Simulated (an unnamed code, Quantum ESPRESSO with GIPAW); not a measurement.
# ZnP2O6: NMR parameters from first principles

The task is to compute the NMR parameters of ZnP2O6 site by site.

Calculated with Quantum ESPRESSO with GIPAW 8.0dev (patched build); DFT, PBEsol, plane-wave PAW (pslibrary 1.0.0 recipes), scalar-relativistic, GIPAW; a patched development version of the program.

## Step 1: Set-up

The structure is monoclinic, space group C2/c (No. 15). Conventional cell: a = 9.734 Å, b = 8.889 Å, c = 4.963 Å, α = 90.00°, β = 108.49°, γ = 90.00°. Nearest to Zn lie 6 O at 2.00 to 2.20 Å. Nearest to P lie 4 O at 1.49 to 1.61 Å. Nearest to O lie 1 P at 1.49 Å and 1 Zn at 2.00 Å. Nearest to O lie 1 P at 1.52 Å and 2 Zn at 2.04 to 2.20 Å. Nearest to O lie 2 P at 1.60 to 1.61 Å. Farther neighbours and most contacts between anions are not listed.

The cell is an entry of the Crystallography Open Database; it need not be the form that is stable at ambient conditions.

This structure had its atoms relaxed beforehand (DFT, PBEsol, plane-wave PAW (pslibrary 1.0.0 recipes), Quantum ESPRESSO with GIPAW), starting from the database entry, since shieldings follow bond lengths closely.

## Step 2: Ground state

GIPAW is a response on top of the ground state, so the wavefunctions come first. Their errors pass straight into the induced current, hence the tight threshold. No empty states are asked for: the response is solved without them. The mesh has a spacing of 0.34 Å⁻¹ at most. The PAW files were made with ld1.x from the pslibrary 1.0.0 recipes, with GIPAW reconstruction switched on.

File scf.in:

```
&control
  calculation = 'scf'
  prefix = 'x'
  outdir = './tmp/'
  pseudo_dir = './'
/
&system
  ibrav = 0
  nat = 18
  ntyp = 3
  ecutwfc = 55
  ecutrho = 330
  nbnd = 58
/
&electrons
  conv_thr = 1.0d-10
  mixing_beta = 0.7
  electron_maxstep = 100
/
ATOMIC_SPECIES
  Zn 65.380 Zn.pbesol-dn-kjpaw_psl.1.0.0-gipaw.UPF
  P 30.974 P.pbesol-n-kjpaw_psl.1.0.0-gipaw.UPF
  O 15.999 O.pbesol-n-kjpaw_psl.1.0.0-gipaw.UPF
CELL_PARAMETERS angstrom
  4.86700000 -4.44450000 0.00000000
  4.86700000 4.44450000 0.00000000
  -1.57396154 0.00000000 4.70680508
ATOMIC_POSITIONS crystal
  Zn 0.11700149 0.88299851 0.25000000
  Zn 0.88299851 0.11700149 0.75000000
  P 0.62268053 0.80421442 0.24027521
  P 0.19578558 0.37731947 0.25972479
  P 0.37731947 0.19578558 0.75972479
  P 0.80421442 0.62268053 0.74027521
  O 0.40498584 0.89523996 0.19028304
  O 0.10476004 0.59501416 0.30971696
  O 0.59501416 0.10476004 0.80971696
  O 0.89523996 0.40498584 0.69028304
  O 0.80322694 0.95032492 0.34162177
  O 0.04967508 0.19677306 0.15837823
  O 0.19677306 0.04967508 0.65837823
  O 0.95032492 0.80322694 0.84162177
  O 0.34717187 0.35975127 0.04317066
  O 0.64024873 0.65282813 0.45682934
  O 0.65282813 0.64024873 0.95682934
  O 0.35975127 0.34717187 0.54317066
K_POINTS automatic
  3 3 4 0 0 0
```

The run is started by

```
$ mpirun -np 8 pw.x -nk 8 -in scf.in > scf.out
```

Log:

```text
using ibrav=0 with symmetry is DISCOURAGED, use correct ibrav instead

     bravais-lattice index     =            0
     lattice parameter (alat)  =      12.4552  a.u.
     unit-cell volume          =    1374.1593 (a.u.)^3
     number of atoms/cell      =           18
     number of atomic types    =            3
     number of electrons       =       116.00
     number of Kohn-Sham states=           58
     kinetic-energy cutoff     =      55.0000  Ry
     charge density cutoff     =     330.0000  Ry
     scf convergence threshold =      1.0E-10
     mixing beta               =       0.7000
     number of iterations used =            8  plain     mixing
     Exchange-correlation= SLA-PW-PSX-PSC
                           (   1   4  10   8   0   0   0)
[...]
Zn               12.00    65.38000     Zn( 1.00)
     P                 5.00    30.97400     P ( 1.00)
     O                 6.00    15.99900     O ( 1.00)

      4 Sym. Ops., with inversion, found ( 2 have fractional translation)
[...]
number of k points=    14
[...]
Dense  grid:   139013 G-vectors     FFT dimensions: (  75,  75,  60)

     Smooth grid:    75781 G-vectors     FFT dimensions: (  60,  60,  48)

     Check: negative core charge=   -0.000004

     Initial potential from superposition of free atoms

     starting charge     115.9924, renormalised to     116.0000
     Starting wfcs are   82 randomized atomic wfcs

     Self-consistent Calculation

     iteration #  1     ecut=    55.00 Ry     beta= 0.70
     Davidson diagonalization with overlap
     ethr =  1.00E-02,  avg # of iterations =  2.0

     total energy              =   -1190.03431315 Ry
     estimated scf accuracy    <       5.31427035 Ry

     iteration #  2     ecut=    55.00 Ry     beta= 0.70
     Davidson diagonalization with overlap
     ethr =  4.58E-03,  avg # of iterations =  6.4

     total energy              =   -1193.60359226 Ry
     estimated scf accuracy    <       2.45296843 Ry

     iteration #  3     ecut=    55.00 Ry     beta= 0.70
     Davidson diagonalization with overlap
     ethr =  2.11E-03,  avg # of iterations =  4.1

     total energy              =   -1193.82680411 Ry
     estimated scf accuracy    <       0.69772579 Ry

[...]
total energy              =   -1194.16421349 Ry
[...]
iteration # 33     ecut=    55.00 Ry     beta= 0.70
     Davidson diagonalization with overlap
     ethr =  6.21E-13,  avg # of iterations =  3.4

     total energy              =   -1194.16421349 Ry
     estimated scf accuracy    <          6.9E-10 Ry

     iteration # 34     ecut=    55.00 Ry     beta= 0.70
     Davidson diagonalization with overlap
     ethr =  5.92E-13,  avg # of iterations =  4.6

     End of self-consistent calculation
     [one-electron energies left out]

!    total energy              =   -1194.16421349 Ry
     total all-electron energy =    -11712.094297 Ry
     estimated scf accuracy    <          1.2E-11 Ry

     The total energy is the sum of the following terms:
     one-electron contribution =    -356.67990249 Ry
     hartree contribution      =     266.29725421 Ry
     xc contribution           =    -201.08817834 Ry
     ewald contribution        =    -443.30086320 Ry
     one-center paw contrib.   =    -459.39252366 Ry

     convergence has been achieved in  34 iterations
[...]
JOB DONE.
```

Wall time 2.1 min (8 MPI ranks of Arm Neoverse V2, shared host); peak memory 2.1 GiB; 17 min of CPU time.

It converged in 34 cycles to an estimated accuracy of 1e-11 Ry, on 14 irreducible k-points.

## Step 3: GIPAW: job nmr

The job finds the current that a weak uniform field induces (applied as a long wave, q_gipaw) and the field that this current makes at each nucleus. On atoms with p or d valence electrons much of the paramagnetic part arises close to the nucleus, where the PAW partial waves rebuild the true states. pawproj makes the reconstruction use the PAW data sets' own projectors.

File nmr.in:

```
&inputgipaw
  job = 'nmr'
  prefix = 'x'
  tmp_dir = './tmp/'
  restart_mode = 'from_scratch'
  verbosity = 'low'
  q_gipaw = 0.01
  spline_ps = .true.
  conv_threshold = 1.0d-11
  use_nmr_macroscopic_shape = .false.
  pawproj(1) = .true.
  pawproj(2) = .true.
  pawproj(3) = .true.
/
```

The run is started by

```
$ mpirun -np 8 gipaw.x -in nmr.in > nmr.out
```

Log:

```text
[banner, memory and clock lines left out]
[a note of our patched build left out]

     Parallelizing q-star over 1 images

     IMPORTANT: XC functional enforced from input :
     Exchange-correlation= PBESOL
                           (   1   4  10   8   0   0   0)
     Any further DFT definition will be discarded
     Please, verify this is what you really want

     Check: negative core charge=   -0.000004
[...]
alpha_pv=     43.6257 eV

     spline_ps is .false., expect some extrapolation errors

     q-space interpolation up to    66.00 Rydberg

     GIPAW job: nmr
     NMR macroscopic correction: no
[...]
Computing the magnetic susceptibility     isolve=0    ethr=  0.1000E-10
     Starting from scratch
     k-point #    1 of    14      pool #  1    cpu time:       1.2
[...]
End of magnetic susceptibility calculation

     f-sum rule (1st term):
           -98.6045          0.0000         -0.0037
             0.0000        -98.5868          0.0000
            -0.0048          0.0000        -98.6171

     f-sum rule (2nd term):
            -2.2986         -0.0000          0.0077
             0.0000         -2.3152          0.0000
             0.0087         -0.0000         -2.2965

     f-sum rule (should be  -100.8969):
          -100.9032          0.0000          0.0040
             0.0000       -100.9020          0.0000
             0.0039          0.0000       -100.9136

[... susceptibilities left out ...]
     Contributions to the NMR chemical shifts: -------------------------------

     Macroscopic shape contribution in ppm:                    0.00
             0.0000          0.0000          0.0000
             0.0000          0.0000          0.0000
             0.0000          0.0000          0.0000

     Core contribution in ppm:

     Atom  1  Zn  pos: (  0.678730  0.516534  0.178532)  core sigma:        2274.59
     Atom  2  Zn  pos: (  0.559328 -0.516534  0.535595)  core sigma:        2274.59
     Atom  3  P   pos: (  0.996285  0.122414  0.171587)  core sigma:         907.87
     Atom  4  P   pos: (  0.361175  0.122414  0.185476)  core sigma:         907.87
     Atom  5  P   pos: (  0.241773 -0.122414  0.542539)  core sigma:         907.87
     Atom  6  P   pos: (  0.876883 -0.122414  0.528650)  core sigma:         907.87
     Atom  7  O   pos: (  0.914687  0.330592  0.135886)  core sigma:         270.50
     Atom  8  O   pos: (  0.442773  0.330592  0.221177)  core sigma:         270.50
     Atom  9  O   pos: (  0.323371 -0.330592  0.578240)  core sigma:         270.50
     Atom 10  O   pos: (  0.795285 -0.330592  0.492949)  core sigma:         270.50
     Atom 11  O   pos: (  1.213297  0.099192  0.243961)  core sigma:         270.50
     Atom 12  O   pos: (  0.144164  0.099192  0.113102)  core sigma:         270.50
     Atom 13  O   pos: (  0.024761 -0.099192  0.470165)  core sigma:         270.50
     Atom 14  O   pos: (  1.093894 -0.099192  0.601024)  core sigma:         270.50
     Atom 15  O   pos: (  0.511705  0.008483  0.030829)  core sigma:         270.50
     Atom 16  O   pos: (  0.845755  0.008483  0.326234)  core sigma:         270.50
     Atom 17  O   pos: (  0.726353 -0.008483  0.683297)  core sigma:         270.50
     Atom 18  O   pos: (  0.392302 -0.008483  0.387892)  core sigma:         270.50

     Bare contribution in ppm:

     Atom  1  Zn  pos: (  0.678730  0.516534  0.178532)  bare sigma:          37.02
[...]
Atom  2  Zn  pos: (  0.559328 -0.516534  0.535595)  bare sigma:          37.02
[...]
Atom  3  P   pos: (  0.996285  0.122414  0.171587)  bare sigma:         -41.01
[...]
Atom  4  P   pos: (  0.361175  0.122414  0.185476)  bare sigma:         -41.01
[...]
Atom  5  P   pos: (  0.241773 -0.122414  0.542539)  bare sigma:         -41.01
[...]
Atom  6  P   pos: (  0.876883 -0.122414  0.528650)  bare sigma:         -41.01
[...]
Atom  7  O   pos: (  0.914687  0.330592  0.135886)  bare sigma:          42.23
[...]
Atom  8  O   pos: (  0.442773  0.330592  0.221177)  bare sigma:          42.23
[...]
Atom  9  O   pos: (  0.323371 -0.330592  0.578240)  bare sigma:          42.23
[...]
Atom 10  O   pos: (  0.795285 -0.330592  0.492949)  bare sigma:          42.23
[...]
Atom 11  O   pos: (  1.213297  0.099192  0.243961)  bare sigma:          40.92
[...]
Atom 12  O   pos: (  0.144164  0.099192  0.113102)  bare sigma:          40.92
[...]
Atom 13  O   pos: (  0.024761 -0.099192  0.470165)  bare sigma:          40.92
[...]
Atom 14  O   pos: (  1.093894 -0.099192  0.601024)  bare sigma:          40.92
[...]
Atom 15  O   pos: (  0.511705  0.008483  0.030829)  bare sigma:          31.06
[...]
Atom 16  O   pos: (  0.845755  0.008483  0.326234)  bare sigma:          31.06
[...]
Atom 17  O   pos: (  0.726353 -0.008483  0.683297)  bare sigma:          31.06
[...]
Atom 18  O   pos: (  0.392302 -0.008483  0.387892)  bare sigma:          31.06
[...]
Atom  9  O   pos: (  0.323371 -0.330592  0.578240)  para_oo sigma:          -4.53
[...]
Atom 10  O   pos: (  0.795285 -0.330592  0.492949)  para_oo sigma:          -4.53
[...]
Atom 11  O   pos: (  1.213297  0.099192  0.243961)  para_oo sigma:          -3.92
[...]
Atom 12  O   pos: (  0.144164  0.099192  0.113102)  para_oo sigma:          -3.92
[...]
Atom 13  O   pos: (  0.024761 -0.099192  0.470165)  para_oo sigma:          -3.92
[...]
Atom 14  O   pos: (  1.093894 -0.099192  0.601024)  para_oo sigma:          -3.92
[...]
Atom 15  O   pos: (  0.511705  0.008483  0.030829)  para_oo sigma:          -3.75
[...]
Atom 16  O   pos: (  0.845755  0.008483  0.326234)  para_oo sigma:          -3.75
[...]
Atom 17  O   pos: (  0.726353 -0.008483  0.683297)  para_oo sigma:          -3.75
[...]
Atom 18  O   pos: (  0.392302 -0.008483  0.387892)  para_oo sigma:          -3.75
[...]
Paramagnetic US L_R Q_R contribution in ppm:

     Atom  1  Zn  pos: (  0.678730  0.516534  0.178532)  para_lq sigma:       -1715.87
[...]
Atom  2  Zn  pos: (  0.559328 -0.516534  0.535595)  para_lq sigma:       -1715.87
[...]
Atom  3  P   pos: (  0.996285  0.122414  0.171587)  para_lq sigma:          27.75
[...]
Atom  4  P   pos: (  0.361175  0.122414  0.185476)  para_lq sigma:          27.75
[...]
Atom  5  P   pos: (  0.241773 -0.122414  0.542539)  para_lq sigma:          27.75
[...]
Atom  6  P   pos: (  0.876883 -0.122414  0.528650)  para_lq sigma:          27.75
[...]
Atom  7  O   pos: (  0.914687  0.330592  0.135886)  para_lq sigma:        -206.80
[...]
Atom  8  O   pos: (  0.442773  0.330592  0.221177)  para_lq sigma:        -206.80
[...]
Atom  9  O   pos: (  0.323371 -0.330592  0.578240)  para_lq sigma:        -206.80
[...]
Atom 10  O   pos: (  0.795285 -0.330592  0.492949)  para_lq sigma:        -206.80
[...]
Atom 11  O   pos: (  1.213297  0.099192  0.243961)  para_lq sigma:        -208.35
[...]
Atom 12  O   pos: (  0.144164  0.099192  0.113102)  para_lq sigma:        -208.35
[...]
Atom 13  O   pos: (  0.024761 -0.099192  0.470165)  para_lq sigma:        -208.35
[...]
Atom 14  O   pos: (  1.093894 -0.099192  0.601024)  para_lq sigma:        -208.35
[...]
Atom 15  O   pos: (  0.511705  0.008483  0.030829)  para_lq sigma:        -205.79
[...]
Atom 16  O   pos: (  0.845755  0.008483  0.326234)  para_lq sigma:        -205.79
[...]
Atom 17  O   pos: (  0.726353 -0.008483  0.683297)  para_lq sigma:        -205.79
[...]
Atom 18  O   pos: (  0.392302 -0.008483  0.387892)  para_lq sigma:        -205.79
[...]
Total NMR chemical shifts in ppm: ---------------------------------------
     (adopting the Simpson convention for anisotropy and asymmetry)-----------

     Atom  1  Zn  pos: (  0.678730  0.516534  0.178532)  Total sigma:        1682.19
          1720.0699         -0.0000         28.2853
            -0.0000       1641.2406          0.0000
            27.2724          0.0000       1685.2485

     Zn      1    anisotropy:     79.89    eta:    0.5377
[...]
Atom  2  Zn  pos: (  0.559328 -0.516534  0.535595)  Total sigma:        1682.19
[... its tensor is left out ...]
     Atom  3  P   pos: (  0.996285  0.122414  0.171587)  Total sigma:         308.39
           331.6522        -81.8183         45.9607
           -54.2083        365.5791        -30.2885
            52.3381        -23.6739        227.9491

     P       3    anisotropy:    185.31    eta:    0.6195
[...]
Atom  4  P   pos: (  0.361175  0.122414  0.185476)  Total sigma:         308.39
[... its tensor is left out ...]
     Atom  5  P   pos: (  0.241773 -0.122414  0.542539)  Total sigma:         308.39
[... its tensor is left out ...]
     Atom  6  P   pos: (  0.876883 -0.122414  0.528650)  Total sigma:         308.39
[... its tensor is left out ...]
     Atom  7  O   pos: (  0.914687  0.330592  0.135886)  Total sigma:         153.65
           129.9628        -20.1080          1.7009
           -23.2184        192.5561         -6.6362
             1.1130         -8.5237        138.4290

     O       7    anisotropy:     69.93    eta:    0.3089
[...]
Atom  8  O   pos: (  0.442773  0.330592  0.221177)  Total sigma:         153.65
[... its tensor is left out ...]
     Atom  9  O   pos: (  0.323371 -0.330592  0.578240)  Total sigma:         153.65
[... its tensor is left out ...]
     Atom 10  O   pos: (  0.795285 -0.330592  0.492949)  Total sigma:         153.65
[... its tensor is left out ...]
     Atom 11  O   pos: (  1.213297  0.099192  0.243961)  Total sigma:         150.13
           179.3241        -15.8635         18.2489
           -15.3004        137.3039         -6.7330
            15.3033          1.7231        133.7510

     O      11    anisotropy:     59.06    eta:    0.1648
[...]
Atom 12  O   pos: (  0.144164  0.099192  0.113102)  Total sigma:         150.13
[... its tensor is left out ...]
     Atom 13  O   pos: (  0.024761 -0.099192  0.470165)  Total sigma:         150.13
[... its tensor is left out ...]
     Atom 14  O   pos: (  1.093894 -0.099192  0.601024)  Total sigma:         150.13
[... its tensor is left out ...]
     Atom 15  O   pos: (  0.511705  0.008483  0.030829)  Total sigma:         119.14
            94.6450        -15.5547        -20.8004
           -14.1380        126.6290         43.3891
           -17.6214         35.7715        136.1491

     O      15    anisotropy:     88.70    eta:    0.0847
[...]
Atom 16  O   pos: (  0.845755  0.008483  0.326234)  Total sigma:         119.14
[... its tensor is left out ...]
     Atom 17  O   pos: (  0.726353 -0.008483  0.683297)  Total sigma:         119.14
[... its tensor is left out ...]
     Atom 18  O   pos: (  0.392302 -0.008483  0.387892)  Total sigma:         119.14
[... its tensor is left out ...]
```

It took 16 min on 8 MPI ranks; peak memory 1.1 GiB; 2.1 h of CPU time.

The f-sum rule is met to 0.017 of 100.9 (0.02 %). Converged shieldings require that this miss be small, but a small miss does not prove them.

From the symmetric part of each tensor, with principal values σ11 ≤ σ22 ≤ σ33: σ_iso is their mean, the span is σ33 − σ11 and the skew 3(σ_iso − σ22)/span. (gipaw.x prints an anisotropy in another convention.)

| site | atom no. | atoms in cell | σ_iso (ppm) | span (ppm) | skew |
| --- | --- | --- | --- | --- | --- |
| Zn | 1 | 2 | 1682 | 94 | 0.39 |
| P | 3 | 4 | 308.4 | 223.6 | 0.32 |
| O(1) | 7 | 4 | 153.6 | 77.1 | 0.63 |
| O(2) | 11 | 4 | 150.1 | 62.3 | 0.79 |
| O(3) | 15 | 4 | 119.1 | 91.2 | 0.89 |

The macroscopic shape term is switched off. For a spherical sample the valence susceptibility of this run would add about 9 ppm to every site, a rough estimate, since the susceptibility converges slowly and lacks part of the PAW terms. Differences within the crystal don't depend on it, but shieldings of different compounds can't be compared to better than a few ppm without it.

In this run the largest span is that of P (site symmetry 1), with principal values 208.4, 284.9 and 431.9 ppm. On O(1) the most shielded direction lies 5° off its short bond to P: a field along the bond can't mix the bonding orbital with those across it, so the paramagnetic term is smallest there.

(Part 1 of 2 ends here.)

[Banner, clock, file and message-heading lines were taken out of the pw.x and gipaw.x logs.]

[Logs are printed without paths, hosts, clocks, repeated set-up lines and the standing remarks that a program may print on its own settings, such as how far it seeks lower states.]

[Hosts, paths, dates, database ids (printed as entryN), source tags and the programs' standing remarks are cut or masked in the printed files.]

[Where no reference line passes its bar on scatter, no shift is given, so a measured shift of this compound may stand uncompared.]
